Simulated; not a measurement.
# Charge state −2 of C_O in MgO (Fm-3m), part 2 of 2

How does the lattice of MgO (Fm-3m) respond to C_O at charge −2, and which states lie at the filling edge? The model is a cell of 54 host atoms with 1 O taken out and 1 C put in.

Plane-wave PAW DFT, r2SCAN; relaxation and single points of a defect supercell at fixed charge in a uniform background.

So far: The structure; Relaxation, r2SCAN.

## 3. Levels and charges at this geometry

Level of this step: plane-wave PAW DFT, r2SCAN; single point of a charged defect supercell on the structure relaxed with r2SCAN; PAW set soft_1.

The relaxed structure is kept and the sampling changed to a 2×2×2 shifted mesh. This run also reports how far each state near the gap is spread.

The sampling is now a 2×2×2 shifted mesh.

The input, qm2.point/input.yaml:

```yaml
crystal:
  checkpoint: "../qm2.relax.run"
  host: checkpoint
total_charge: -2
basis:
  ecutwfc: 500
  xc_grid: 2
hamiltonian:
  xc: r2scan
  pseudopotentials: { kind: paw, paw: { folder: soft_1 } }
kpoints:
  mp_grid: { grid: [2, 2, 2], shift: [0.5, 0.5, 0.5] }
scf:
  occupations: { method: fermi_dirac, width: 0.01 }
  max_iter: 80
output:
  forces: true
  eigenvalues: true
  charged_corrections:
    epsilon: 3.24
    static_epsilon: 10.37
    defect_position: [0.5, 0.5, 0.5]
  eigenstates: { localisation: true }
  populations: true
checkpoint:
  read: "../qm2.relax.run"
  write: "../qm2.point.run"
  compress: false
  write_wavefunctions: false
  write_every: 100000
```

Command:

```sh
$ dft run input.yaml --threads 4 --pin off --max-ram 15073MiB --backend cpu --events-out ev --progress --plain --runs-dir out
```

Numbers of over 12 decimals in the logs are rounded to 6 here.

Output:

```text
[...]
crystal.checkpoint: the structure is that of <dir>, a `relax` run, at its step 5: its result, under r2scan at a charge of -2 e; 54 atoms read, 0 with a starting moment; crystal.structure_sha256 for this input is
[...]
Crystal: 54 atoms, lattice volume = 502.776 Å³
Basis set: ecut = 500 eV, 12675 PW (Γ), exchange–correlation on 144×144×144 points (8 copies of the dense FFT grid, shifted against one another)
Bands: 270, of which v1, the nominal top of the filled ones, is band 216 counted from 1 (215 counted from 0)
Symmetry: 1 space group operations
[...]
k-points: 4 of 8 (time reversal used)
[...]
SCF iter   7: F=-67108.549154 eV  HF=-67108.549154 eV  |F-HF|=3.33e-9  |Δ(HF+E_count)|=   6.21e-8  Δρ=2.48e-6  dr2=1.44e-8  dr2_τ=2.60e-9  ethr=2.31e-11  ⟨swp⟩=7.8  Hψ=4310  notcnv=0
SCF 1 converged in 7 iterations: F = -67108.549154 eV  dr2 = 1.44e-8
[...]
SCF converged after 7 iterations
Free energy (F): -67108.549154 eV
[...]
Internal energy: -67108.549154 eV  (E = F + TS)
E sigma→0 (E₀):  -67108.549154 eV
Fermi energy:    12.519703 eV
[...]
--- Forces (eV/Å), atoms counted from 1 ---
  atom   1  Mg    -0.00118573    -0.00071635    -0.00126639
  atom   2  O     -0.00223657    -0.00161737    -0.00408479
  [... 23 atoms left out ...]
  atom  26  O      0.00811897     0.00805440     0.00536060
  [... 1 atom left out ...]
  atom  28  C      0.00090045     0.00341333    -0.00013644
  atom  29  Mg    -0.01085489    -0.00405779    -0.03259538
  [... 3 atoms left out ...]
  atom  33  Mg    -0.01178822    -0.03135807    -0.01135619
  [... 1 atom left out ...]
  atom  35  Mg     0.03634244     0.01017600     0.01285611
  [... 8 atoms left out ...]
  atom  44  O      0.01669979    -0.00232337    -0.01522150
  atom  45  Mg    -0.03205780    -0.01168424    -0.01615329
  atom  46  O     -0.00063417    -0.00501956    -0.01146112
  atom  47  Mg     0.01456626     0.03454403     0.00890991
  [... 3 atoms left out ...]
  atom  51  Mg     0.01107894     0.00751015     0.03527751
  [... 3 atoms left out ...]
  max |Σ_I F_I| component: 7.43e-3 eV/Å
--- Charged-cell corrections in eV (Makov–Payne, q = -2.000 e, ε = 3.240 of the electrons, 10.370 with the ions) ---
[...]
E_corr1          = +3.228629  (monopole, q²α_M/2εL)
  F Makov-Payne    = n/a  (the rows are of the electrons' constant alone; dft place-levels tells what screens the charge)
[...]
--- Band table (eV) ---
[...]
[... further k-points left out ...]
--- Löwdin populations: 54 sites ---
  site symbol       q [e]
     0     Mg      8.4435
     1      O      7.4359
  [... 23 atoms left out ...]
    25      O      7.4402
  [... 1 atom left out ...]
    27      C      6.5403
    28     Mg      8.4885
  [... 3 atoms left out ...]
    32     Mg      8.4885
  [... 1 atom left out ...]
    34     Mg      8.4885
  [... 8 atoms left out ...]
    43      O      7.4403
    44     Mg      8.4885
    45      O      7.4402
    46     Mg      8.4885
  [... 3 atoms left out ...]
    50     Mg      8.4885
  [... 3 atoms left out ...]
  spilling = 0.009062 (of n_electrons = 432.000000)
```

The job ended after 60 s (4 threads of Arm Neoverse V1, shared host; peak memory 3.4 GiB).

Under r2SCAN at a 2×2×2 shifted mesh the largest force component on this structure is 0.04 eV/Å.

States next to the filling edge at the first k-point, on the run's own zero (eigenstates.tsv). The participation number counts the atoms that a state is spread over, of 54; bands count from 0.

| spin | band | energy (eV) | occupation | participation | largest share on | share |
| --- | --- | --- | --- | --- | --- | --- |
| both | 210 | 7.264 | 2.00 | 20.4 | O22 | 0.08 |
| both | 211 | 7.481 | 2.00 | 27.9 | O30 | 0.05 |
| both | 212 | 7.481 | 2.00 | 27.9 | O46 | 0.05 |
| both | 213 | 11.014 | 2.00 | 3.2 | C28 | 0.55 |
| both | 214 | 11.149 | 2.00 | 3.1 | C28 | 0.55 |
| both | 215 | 11.150 | 2.00 | 3.1 | C28 | 0.55 |
| both | 216 | 13.883 | 0.00 | 52.0 | O6 | 0.03 |
| both | 217 | 15.777 | 0.00 | 52.0 | O6 | 0.03 |
| both | 218 | 16.392 | 0.00 | 50.2 | O2 | 0.03 |
| both | 219 | 16.427 | 0.00 | 48.2 | O18 | 0.03 |
| both | 220 | 16.427 | 0.00 | 48.2 | O6 | 0.04 |

Under r2SCAN at the first k-point of a 2×2×2 shifted mesh, the highest filled state is spread over 3 of 54 atoms, and the lowest empty one, 2.73 eV above it, is spread over 52 of 54 atoms.

Valence electrons by atom (Löwdin), nearest atoms first, with the excess over far atoms of the same element, which can also hold differences between inequivalent host sites (the log counts sites from 0):

```
atom  distance from the centre (Å)  electrons  excess
 C28                          0.00      6.540       -
Mg51                          2.04      8.488   0.048
Mg45                          2.04      8.488   0.048
Mg33                          2.04      8.488   0.048
Mg47                          2.04      8.489   0.048
Mg35                          2.05      8.489   0.048
Mg29                          2.05      8.489   0.048
 O44                          3.06      7.440   0.007
```

From the caveats of place-levels on the r2SCAN run of this state at a 2×2×2 shifted mesh, each cut to its opening words:

- charge −2: it parts from the run that its charge is read beside by 2 carriers, of which the mean alone is read, by its potential at epsilon 3.24, taken for that of held [...]
- charge −2: its alignment with the host at atomic sites is doubtful: the cell is too small to show whether the defect's potential has decayed: take a larger one

## 4. Results

| Property | Result |
| --- | --- |
| charge | −2 |
| total moment | none, the run has no spin polarisation |
| energy gained in the first finished relaxation of this state as set up | 2.25 eV, from the randomly displaced start |
| largest displacement from the ideal sites | 0.08 Å |
| neighbours of C28 | Mg 2.04, Mg 2.04, Mg 2.04, Mg 2.04, Mg 2.04, Mg 2.04 Å |
| correction by place-levels, image charge and alignment (r2SCAN) | 1.03 eV |
| move of C28 off its site | 0.00 Å |
| highest filled state at the first k-point | spread over 3 of 54 atoms |
| lowest empty state at the first k-point | 2.73 eV above it, spread over 52 of 54 atoms |

**Reading.** At charge −2 the cell relaxes by 2.25 eV from its start (a figure that depends in part on that start) in its first finished relaxation; after the last one (r2SCAN) atoms stand up to 0.08 Å from the ideal sites; at the first k-point the highest filled state is spread over 3 of 54 atoms and the lowest empty one lies 2.73 eV above it. place-levels (r2SCAN) holds charge −2 at 0 μB, and puts (−1/−2) at 4.34 eV above the valence top, with a gap of 5.68 eV. The energy fell by 2.250 eV from the randomly displaced start; against the sites as typed, O12 ends farthest off, by 0.08 Å, once the mean shift is taken out. Against a neutral run at the same places, place-levels reads the difference in charge as narrow (0.90 Å where it is widest against the cell, wide from 1.26 Å); the carrier so read can be that of either run. Limits: the images are only 8.9 Å apart; r2SCAN makes the gap too small and tends to spread out bound carriers.

[Logs are printed without paths, hosts, clocks, repeated set-up lines and the standing remarks that a program may print on its own settings, such as how far it seeks lower states.]

[Hosts, paths, dates, database ids (printed as entryN), source tags and the programs' standing remarks are cut or masked in the printed files.]

[A defect's name tells the site on which it was built; relaxed atoms can leave that site.]

[For some hosts the program warned that the k-mesh of the response run may be too coarse for force constants and the static dielectric constant; such warnings are not shown here.]
